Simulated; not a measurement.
# V_Ge (−1) in a 48-atom cell of ThGeO4 (I4_1/amd), part 2 of 2

Aim: the structure, spin and electronic states of V_Ge in ThGeO4 (I4_1/amd) with charge −1. The model is a cell of 48 host atoms with 1 Ge taken out.

Plane-wave PAW DFT, PBEsol; relaxation and single points of a defect supercell at fixed charge in a uniform background.

So far: Set-up; Relaxation, PBEsol.

### 3. Single point on the relaxed structure

Level of this step: plane-wave PAW DFT, PBEsol; single point of a charged defect supercell on the structure relaxed with PBEsol.

Defect states can disperse in a cell of this size, so the energy is taken again at a 2×2×2 shifted mesh, on the relaxed structure. This run also reports how far each state near the gap is spread, and the spin density at the nuclei.

The sampling is now a 2×2×2 shifted mesh.

qm1_M1.point/input.yaml reads:

```yaml
crystal:
  checkpoint: "../qm1_M1.relax.run"
  host: checkpoint
total_charge: -1
basis:
  ecutwfc: 420
  xc_grid: 2
hamiltonian:
  xc: pbesol
kpoints:
  mp_grid: { grid: [2, 2, 2], shift: [0.5, 0.5, 0.5] }
magnetization:
  spin_polarized: true
  initial_magnetization: 1
  spin_locking: { lock_magnetization: hard }
scf:
  occupations: { method: fermi_dirac, width: 0.01 }
  max_iter: 60
output:
  forces: true
  eigenvalues: true
  charged_corrections:
    epsilon: [3.93, 3.93, 4.27]
    static_epsilon: [14.55, 14.55, 13.71]
    defect_position: [0.5, 0.5, 0.5]
  eigenstates: { localisation: true }
  populations: true
  efg: {}
checkpoint:
  read: "../qm1_M1.relax.run"
  write: "../qm1_M1.point.run"
  compress: false
  write_wavefunctions: false
  write_every: 100000
```

Run with:

```console
dft run input.yaml --threads 4 --pin off --max-ram 7536MiB --backend cpu --events-out ev --progress --plain --runs-dir out
```

Numbers of over 12 decimals in the logs are rounded to 6 here.

The program printed:

```text
[...]
crystal.checkpoint: the structure is that of <dir>, a `relax` run, at its step 9: its result, under pbesol at a charge of -1 e; 47 atoms read, 0 with a starting moment; crystal.structure_sha256 for this input is
Th: projections on atomic orbitals take those of the free atom [Xe 4f14 5d10] 5f0 6s2 6p6 6d2 7s2, of charge +0.00 (hamiltonian.pseudopotentials.projection_atoms); [...]
Th: output.efg is read without spin–orbit coupling, which moves field gradients at and beside such atoms by some per cent and up to a factor of two; PAW files take it under magnetization.noncollinear and magnetization.spin_orbit
[...]
Crystal: 47 atoms, lattice volume = 684.155 Å³
Basis set: ecut = 420 eV, 13357 PW (Γ), exchange–correlation on 144×144×144 points (8 copies of the dense FFT grid, shifted against one another)
Bands: 241, of which v1, the nominal top of the filled ones, is band 194 counted from 1 (193 counted from 0)
Symmetry: 1 space group operations
[...]
k-points: 4 of 8 (time reversal used)
[...]
Stability of the state it starts from, as read at its close in the collinear treatment: not read negative (Ritz values of 1 − χ₀K, real part plus size of imaginary part, from 0.32 to 0.41, by its mixing steps under no symmetry); [...]
Starting moments: Σ|m| = 1 μB on 47 of 47 sites; this step starts from the density that it was given
[...]
iter 1 solved again at ethr=5.11e-5 eV; its pass at ethr=3.10e-3 eV (dr2=1.98e-1 eV) is discarded
[...]
SCF iter  21: F=-152205.080049 eV  HF=-152205.080049 eV  |F-HF|=1.75e-9  |Δ(HF+E_count)|=   8.53e-9  Δρ=1.02e-6 (↑6.57e-7 ↓1.02e-6)  dr2=8.89e-9  dr2_m=2.92e-9  M=1.000 μB ∫|m|=2.513 μB  ethr=2.58e-11  ⟨swp⟩=9.1  Hψ=6893  notcnv=0
SCF 1 converged in 21 iterations: F = -152205.080049 eV  dr2 = 8.89e-9
[...]
SCF converged after 21 iterations
[...]
Magnetization: 1.0000 μB (194.0000 up, 193.0000 down)
Absolute magnetization: 2.5259 μB (∫|ρ↑−ρ↓|, with the PAW one-centre terms)
[...]
Per-site moments (μB) at R_I (Å): [(-0.000161831, 0.959179), (0.010215, 0.950554), (-0.000145625, 0.959448), [... 44 left out ...]
Free energy (F): -152205.080049 eV
[...]
Internal energy: -152205.073370 eV  (E = F + TS)
E sigma→0 (E₀):  -152205.076709 eV
Entropy (-TS):   -0.006679 eV (-0.142 meV/atom)
Fermi energy:    7.296942 (↑ 7.451930, ↓ 7.296841) eV
[...]
--- Forces (eV/Å), atoms counted from 1 ---
  atom   1  Th     0.00876054     0.00353517    -0.00501047
  atom   2  Th    -0.00830174    -0.04450058    -0.01238531
  [... 1 atom left out ...]
  atom   4  Th    -0.00829881    -0.05238811     0.06376625
  [... 13 atoms left out ...]
  atom  18  O     -0.00526119    -0.21628179    -0.04604122
  [... 1 atom left out ...]
  atom  20  O     -0.00175514    -0.00610669    -0.04611538
  [... 4 atoms left out ...]
  atom  25  O      0.00374780    -0.00445572    -0.03944071
  [... 3 atoms left out ...]
  atom  29  O     -0.00084502     0.17056416    -0.06666540
  [... 3 atoms left out ...]
  atom  33  O     -0.11624759    -0.02443602     0.06229197
  [... 5 atoms left out ...]
  atom  39  O     -0.00066489     0.00437473    -0.00053271
  [... 2 atoms left out ...]
  atom  42  O     -0.00025268     0.05844128     0.01376287
  [... 3 atoms left out ...]
  atom  46  O      0.11062910    -0.02520139     0.06282302
  [... 1 atom left out ...]
  max |Σ_I F_I| component: 2.87e-5 eV/Å
--- PAW observables at the nuclei: V_zz in 10²¹ V/m², potentials from the cell's mean, atoms counted from 1 ---
  [... 2 lines on atoms farther from the defect left out ...]
  atom   2  Th V_zz =   -11.653052   η = 0.2537   by run symmetry: allowed
            electrostatic potential = -20414.688190 V   contact ρ = 31035305.236502 e/Å³   contact ρ_s (e/Å³): all electrons +0.980864, valence +0.991422
  [... 2 lines on atoms farther from the defect left out ...]
  atom   4  Th V_zz =   -13.685913   η = 0.9699   by run symmetry: allowed
[...]
atom  18  O  V_zz =    +9.229692   η = 0.0395   by run symmetry: allowed
[...]
atom  20  O  V_zz =    +8.210677   η = 0.2430   by run symmetry: allowed
[...]
atom  25  O  V_zz =    +8.182335   η = 0.2385   by run symmetry: allowed
[...]
atom  29  O  V_zz =   +10.362178   η = 0.0240   by run symmetry: allowed
[...]
atom  33  O  V_zz =    -7.591478   η = 0.7490   by run symmetry: allowed
[...]
atom  39  O  V_zz =    +7.995386   η = 0.4394   by run symmetry: allowed
[...]
atom  42  O  V_zz =    +7.946198   η = 0.4190   by run symmetry: allowed
[...]
atom  46  O  V_zz =    -7.503027   η = 0.8972   by run symmetry: allowed
[...]
F Makov-Payne    = n/a  (the rows are of the electrons' constant alone; dft place-levels tells what screens the charge)
[...]
--- Band table (eV; the first three rows and the last of 8) ---
[...]
[... further k-points left out ...]
--- Löwdin populations: 47 sites ---
  site symbol       q [e]    m [muB]
     0     Th     10.8524    -0.0012
     1     Th     10.8891     0.0273
  [... 1 atom left out ...]
     3     Th     10.9154    -0.0157
  [... 13 atoms left out ...]
    17      O      6.3675    -0.2369
  [... 1 atom left out ...]
    19      O      6.6023     0.0397
  [... 4 atoms left out ...]
    24      O      6.6028     0.0377
  [... 3 atoms left out ...]
    28      O      6.3639    -0.3138
  [... 3 atoms left out ...]
    32      O      6.3329     0.5664
  [... 5 atoms left out ...]
    38      O      6.5970    -0.0027
  [... 2 atoms left out ...]
    41      O      6.6049    -0.0038
  [... 3 atoms left out ...]
    45      O      6.3337     0.5612
  [... 1 atom left out ...]
  spilling = 0.003941 (of n_electrons = 387.000000)
```

Wall time 2.9 min (4 threads of Arm Neoverse V1, shared host); peak memory 3.6 GiB.

Under PBEsol at a 2×2×2 shifted mesh the largest force component on this structure is 0.33 eV/Å, so it isn't at rest in these settings.

From eigenstates.tsv, first k-point; energies on the run's zero. The participation number counts the atoms that a state is spread over, of 47; bands count from 0.

```
spin  band  energy (eV)  occupation  participation  largest share on  share
down   187        6.992        1.00           24.2               O33   0.11
down   188        7.044        1.00           19.0               O18   0.12
down   189        7.098        1.00           12.0               O46   0.21
down   190        7.121        1.00            9.5               O46   0.23
down   191        7.184        1.00           13.3               O18   0.15
down   192        7.274        0.91           14.0               O29   0.16
down   193        7.364        0.00            8.0               O33   0.25
down   194        7.640        0.00            4.9               O46   0.31
down   195       11.545        0.00           42.8              Ge14   0.04
down   196       12.194        0.00           26.2               Th1   0.08
down   197       12.282        0.00           15.8               Th3   0.16
  up   188        6.952        1.00           17.9               O18   0.16
  up   189        6.987        1.00           24.2               O29   0.09
  up   190        7.087        1.00           11.4               O18   0.23
  up   191        7.104        1.00            9.4               O29   0.23
  up   192        7.148        1.00           14.5               O29   0.19
  up   193        7.248        1.00            7.7               O29   0.28
  up   194        7.663        0.00            5.1               O29   0.33
  up   195       11.536        0.00           42.8              Ge14   0.04
  up   196       12.186        0.00           26.3               Th1   0.08
  up   197       12.278        0.00           16.0               Th3   0.16
  up   198       12.404        0.00           18.3               Th3   0.12
```

Löwdin populations of the atoms near the centre, and their excess over far atoms of the same element, which can also hold differences between inequivalent host sites (the log counts sites from 0):

```
atom  distance from the centre (Å)  electrons  excess
 O46                          1.93      6.334  -0.285
 O33                          1.93      6.333  -0.286
 O29                          1.94      6.364  -0.255
 O18                          1.94      6.367  -0.251
 Th2                          3.17     10.889   0.017
 Th4                          3.21     10.915   0.043
 O25                          3.65      6.603  -0.016
 O20                          3.65      6.602  -0.017
```

The largest moments in the atoms' spheres: O33 0.52, O46 0.52, O29 -0.29, O18 -0.22, O35 0.05, O44 0.05 μB.

### 4. A variation

The first relaxation is repeated from another random start, with a change in its input.

qm1_M1.try0/input.yaml reads:

```yaml
crystal:
  lattice:
    - [0.0, 7.23753662, 6.53044721]
    - [7.23753662, 0.0, 6.53044721]
    - [7.23753662, 7.23753662, 0.0]
  atoms:
    - { symbol: Th, position: [0.0, 0.0, 0.5] }
    - { symbol: Th, position: [0.25, 0.25, 0.75] }
[... 1 atom line left out ...]
    - { symbol: Th, position: [0.75, 0.75, 0.25] }
[... 13 atom lines left out ...]
    - { symbol: O, position: [0.50179468, 0.31917169, 0.68082831] }
[... 1 atom line left out ...]
    - { symbol: O, position: [0.12679468, 0.44417169, 0.87320532] }
[... 4 atom lines left out ...]
    - { symbol: O, position: [0.44417169, 0.12679468, 0.55582831] }
[... 3 atom lines left out ...]
    - { symbol: O, position: [0.31917169, 0.50179468, 0.49820532] }
[... 3 atom lines left out ...]
    - { symbol: O, position: [0.49820532, 0.68082831, 0.50179468] }
[... 2 atom lines left out ...]
    - { symbol: O, position: [0.12320532, 0.80582831, 0.69417169] }
[... 2 atom lines left out ...]
    - { symbol: O, position: [0.87320532, 0.55582831, 0.44417169] }
[... 1 atom line left out ...]
    - { symbol: O, position: [0.30582831, 0.62320532, 0.87679468] }
    - { symbol: O, position: [0.55582831, 0.87320532, 0.12679468] }
[... 3 atom lines left out ...]
    - { symbol: O, position: [0.68082831, 0.49820532, 0.31917169] }
    - { symbol: O, position: [0.93082831, 0.74820532, 0.56917169] }
  host:
    repeats: [1, 1, 1]
    atoms:
      - { symbol: Th, position: [0.0, 0.0, 0.5] }
      - { symbol: Th, position: [0.25, 0.25, 0.75] }
      # ... 46 more atoms of the perfect host
total_charge: -1
basis:
  ecutwfc: 420
  xc_grid: 2
hamiltonian:
  xc: pbesol
kpoints:
  mp_grid: { grid: [1, 1, 1] }
magnetization:
  spin_polarized: true
  initial_magnetization: 1
  spin_locking: { lock_magnetization: hard }
scf:
  occupations: { method: fixed }
  max_iter: 60
output:
  forces: true
  charged_corrections:
    epsilon: [3.93, 3.93, 4.27]
    static_epsilon: [14.55, 14.55, 13.71]
    defect_position: [0.5, 0.5, 0.5]
relax:
  f_tol: 0.02
  max_steps: 40
  random_displacement: { amplitude: 0.15, seed: 2064 }
```

The program printed:

```text
[...]
Crystal: 47 atoms, lattice volume = 684.155 Å³
Basis set: ecut = 420 eV, 13357 PW (Γ), exchange–correlation on 144×144×144 points (8 copies of the dense FFT grid, shifted against one another)
Bands: 241, of which v1, the nominal top of the filled ones, is band 194 counted from 1 (193 counted from 0)
Symmetry: 1 space group operations
k-points: 1
[...]
Starting moments: Σ|m| = 1 μB on 47 of 47 sites
[...]
SCF iter   1: F=—  HF=-152209.649315 eV  |F-HF|=—  |Δ(HF+E_count)|=         —  Δρ=4.29e-2 (↑3.63e-2 ↓4.29e-2)  dr2=6.65e1  dr2_m=3.85e-1  M=1.000 μB ∫|m|=1.076 μB  β_m=0.30  ethr=3.10e-3  ⟨swp⟩=4.0  Hψ=1564  notcnv=0  defer=76
[...]
SCF iter  38: F=-152197.805784 eV  HF=-152197.805786 eV  |F-HF|=1.17e-6  |Δ(HF+E_count)|=   1.47e-6  Δρ=1.53e-5 (↑5.35e-6 ↓1.53e-5)  dr2=1.72e-6  dr2_m=4.15e-7  M=1.000 μB ∫|m|=2.789 μB  ethr=2.58e-9  ⟨swp⟩=2.0  Hψ=1220  notcnv=0
at 4 of the mixer's solves, the last at iteration 27, it left a direction of its history that read negative out of its fit and stepped the other way along it
SCF 1 converged in 38 iterations: F = -152197.805784 eV  dr2 = 1.72e-6
[...]
relax step   1: F+E_penalty+E_count = -152197.80578449 eV  Δ(F+E_penalty+E_count) = +0.000e0 eV  max|allowed force component| = 1.251e1 eV/Å  Δτ_max = 0.0000 Å  (38 SCF iters, dr2 threshold 1.00e-5 eV, accepted)
[...]
relax step   2: F+E_penalty+E_count = -152203.25645059 eV  Δ(F+E_penalty+E_count) = -5.451e0 eV  max|allowed force component| = 5.345e0 eV/Å  Δτ_max = 0.1949 Å  (16 SCF iters, dr2 threshold 1.00e-4 eV, accepted)
[...]
relax step   5: F+E_penalty+E_count = -152205.16254677 eV  Δ(F+E_penalty+E_count) = -4.347e-2 eV  max|allowed force component| = 2.737e-1 eV/Å  Δτ_max = 0.0461 Å  (16 SCF iters, dr2 threshold 1.48e-5 eV, accepted)
[...]
relax step  10: F+E_penalty+E_count = -152205.17384344 eV  Δ(F+E_penalty+E_count) = -1.487e-4 eV  max|allowed force component| = 2.129e-2 eV/Å  Δτ_max = 0.0029 Å  (15 SCF iters, accepted)
[...]
relax step  12: F+E_penalty+E_count = -152205.17390204 eV  Δ(F+E_penalty+E_count) = -5.860e-5 eV  max|allowed force component| = 8.952e-3 eV/Å  Δτ_max = 0.0023 Å  (13 SCF iters, accepted)
NSCF: frozen V_eff on 1 k-points
[...]
SCF converged after 13 iterations
[...]
Magnetization: 1.0000 μB (194.0000 up, 193.0000 down)
Absolute magnetization: 2.5147 μB (∫|ρ↑−ρ↓|, with the PAW one-centre terms)
[...]
Per-site moments (μB) at R_I (Å): [(-0.000235891, 0.959231), (0.016244, 0.940180), (-0.00023649, 0.959306), [... 44 left out ...]
Free energy (F): -152205.173902 eV
[...]
Internal energy: -152205.173902 eV  (E = F + TS)
E sigma→0 (E₀):  -152205.173902 eV
Fermi energy:    7.378015 (↑ 7.302360, ↓ 7.378015) eV
[...]
--- Forces (eV/Å), atoms counted from 1 ---
  atom   1  Th    -0.00080560     0.00417561     0.00298369
  atom   2  Th     0.00606158    -0.00091489     0.00158617
  [... 1 atom left out ...]
  atom   4  Th    -0.00091860    -0.00055864    -0.00344087
  [... 13 atoms left out ...]
  atom  18  O     -0.00053184    -0.00081492    -0.00010685
  [... 1 atom left out ...]
  atom  20  O      0.00402653     0.00115147     0.00251705
  [... 4 atoms left out ...]
  atom  25  O     -0.00289341    -0.00011318     0.00233281
  [... 3 atoms left out ...]
  atom  29  O     -0.00030013    -0.00006600    -0.00053631
  [... 3 atoms left out ...]
  atom  33  O     -0.00301036    -0.00008463     0.00129620
  [... 5 atoms left out ...]
  atom  39  O      0.00101205     0.00157665    -0.00092437
  [... 2 atoms left out ...]
  atom  42  O      0.00196515    -0.00186182    -0.00120681
  [... 3 atoms left out ...]
  atom  46  O      0.00020934     0.00004751    -0.00021046
  [... 1 atom left out ...]
  max |Σ_I F_I| component: 5.30e-5 eV/Å
[...]
--- Band table (eV) ---
[...]
--- Relaxed structure (12 steps of the walk, 11 accepted, 0 SCFs on fresh bases) ---
  F+E_penalty+E_count = -152205.17390204 eV   max|allowed force component| = 8.952e-3 eV/Å
  atoms:
    - { symbol: Th, position: [-0.000141, -0.001992, 0.503055] }
    - { symbol: Th, position: [0.253783, 0.252609, 0.749304] }
    [... 1 atom left out ...]
    - { symbol: Th, position: [0.742709, 0.740720, 0.260375] }
    [... 13 atoms left out ...]
    - { symbol: O, position: [0.486458, 0.300854, 0.703495] }
    [... 1 atom left out ...]
    - { symbol: O, position: [0.123442, 0.442258, 0.879566] }
    [... 4 atoms left out ...]
    - { symbol: O, position: [0.444615, 0.121349, 0.558473] }
    [... 3 atoms left out ...]
    - { symbol: O, position: [0.299620, 0.487686, 0.516597] }
    [... 3 atoms left out ...]
    - { symbol: O, position: [0.505857, 0.697071, 0.497208] }
    [... 5 atoms left out ...]
    - { symbol: O, position: [0.875340, 0.553811, 0.447573] }
    [... 2 atoms left out ...]
    - { symbol: O, position: [0.555571, 0.873596, 0.127684] }
    [... 3 atoms left out ...]
    - { symbol: O, position: [0.698841, 0.502893, 0.304270] }
    [... 1 atom left out ...]
```

Elapsed: 3.7 min, on 4 threads; peak memory 1.3 GiB; 14 min of CPU time.

The change under test: another random start. Keys that steer the run, such as step limits, occupations and the start, can differ too, as the input shows.

Relaxation path:

```
step  energy less that of the first step (eV)  largest force component (eV/Å)
   1                                   0.0000                         12.5085
   2                                  -5.4507                          5.3448
   3                                  -7.2978                          0.3799
   4                                  -7.3133                          0.4866
   5                                  -7.3568                          0.2737
   6                                  -7.3642                          0.0716
   7                                  -7.3666                          0.0477
   8                                  -7.3675                          0.0284
   9                                  -7.3679                          0.0259
  10                                  -7.3681                          0.0213
  11                                  -7.3680                          0.0334
  12                                  -7.3681                          0.0090
```

Relaxation step 11 was tried and not accepted.

The atoms that moved most (Å, from the sites as typed, ahead of the random displacement, the mean shift of all atoms taken out):

```
atom      dx      dy      dz  length
 O18   0.022   0.031  -0.203   0.207
 O29   0.021  -0.031  -0.203   0.207
 O33   0.075   0.000   0.173   0.188
 O46  -0.084   0.000   0.165   0.185
 Th6  -0.119   0.000   0.042   0.126
 Th8   0.101   0.000   0.032   0.105
 Th4  -0.002   0.000  -0.092   0.092
 Th5   0.000   0.066  -0.035   0.075
```

With the change (another random start) the relaxation ends 0.000 eV below the first, level with it.

From the caveats of place-levels on the PBEsol run of this state at a 2×2×2 shifted mesh, each cut to its opening words:

- charge −1 (1 μB): it parts from the run at its places by a charge that spreads by about 2.6 Å along one vector (1.4 Å or more is wide), by its potential at epsilon [3.93, 3.93, [...]
- charge −1 (1 μB): its alignment with the host at atomic sites is doubtful: the cell is too small to show whether the defect's potential has decayed: take a larger one
- charge −1 (1 μB): the host's ions (past the first shell or, of a walk that freed a part, those that it held) aren't shown at rest: they stand up to 0.128 Å off their sites, 2.29 [...]

The relaxation ends 157 meV an atom lower than the displaced start, with a largest force component of 0.0090 eV/Å.

### 5. Summary of results

```yaml
charge: −1
total_moment: 1.00 μB, locked in the input
energy_over_the_lowest_state_of_this_charge_uncorrected: 0.10 eV
energy_gained_in_the_first_finished_relaxation_of_this_state_as_set_up: 1.69 eV, from the randomly displaced start
largest_displacement_from_the_ideal_sites: 0.21 Å
atoms_nearest_to_the_centre: O 1.93, O 1.93, O 1.94, O 1.94, Th 3.17, Th 3.21 Å
correction_by_place_levels_image_charge_and_alignment_pbesol: 0.65 eV
states_at_the_filling_edge: filled in part
largest_moment_in_an_atom_s_sphere: 0.52 μB on O33; 1 other comes within a tenth of that
```

**Reading.** With three holes on this vacancy, spin 3/2 (3 μB) is the likely ground state, so this state at a lower moment may be an excited one. place-levels (PBEsol) holds charge −1 at 3 μB (lowest) and 1 μB (0.14 eV over the lowest), and puts (0/−1) at 0.07 eV and (−1/−2) at 0.48 eV above the valence top, with a gap of 3.90 eV. At charge −1 the cell relaxes by 1.69 eV from its start (a figure that depends in part on that start) in its first finished relaxation; after the last one (PBEsol) atoms stand up to 0.21 Å from the ideal sites. Another run of this charge, with another spin or start, lies 0.10 eV lower under PBEsol at a 2×2×2 shifted mesh, a margin that sampling or further relaxation can turn. The energy fell by 1.689 eV from the randomly displaced start; against the sites as typed, O33 ends farthest off, by 0.21 Å, once the mean shift is taken out. Under PBEsol at a 2×2×2 shifted mesh, some levels at the filling edge are filled in part, under a smearing of 0.01 eV. With the change (another random start) the relaxation ends 0.000 eV below the first, level with it. What this leaves open: PBEsol makes the gap too small and tends to spread out bound carriers; spin–orbit coupling, which can matter with heavy atoms, is left out; force components of up to 0.33 eV/Å remain in a run at the final settings.

[Logs are printed without paths, hosts, clocks, repeated set-up lines and the standing remarks that a program may print on its own settings, such as how far it seeks lower states.]

[Hosts, paths, dates, database ids (printed as entryN), source tags and the programs' standing remarks are cut or masked in the printed files.]

[A defect's name tells the site on which it was built; relaxed atoms can leave that site.]

[For some hosts the program warned that the k-mesh of the response run may be too coarse for force constants and the static dielectric constant; such warnings are not shown here.]
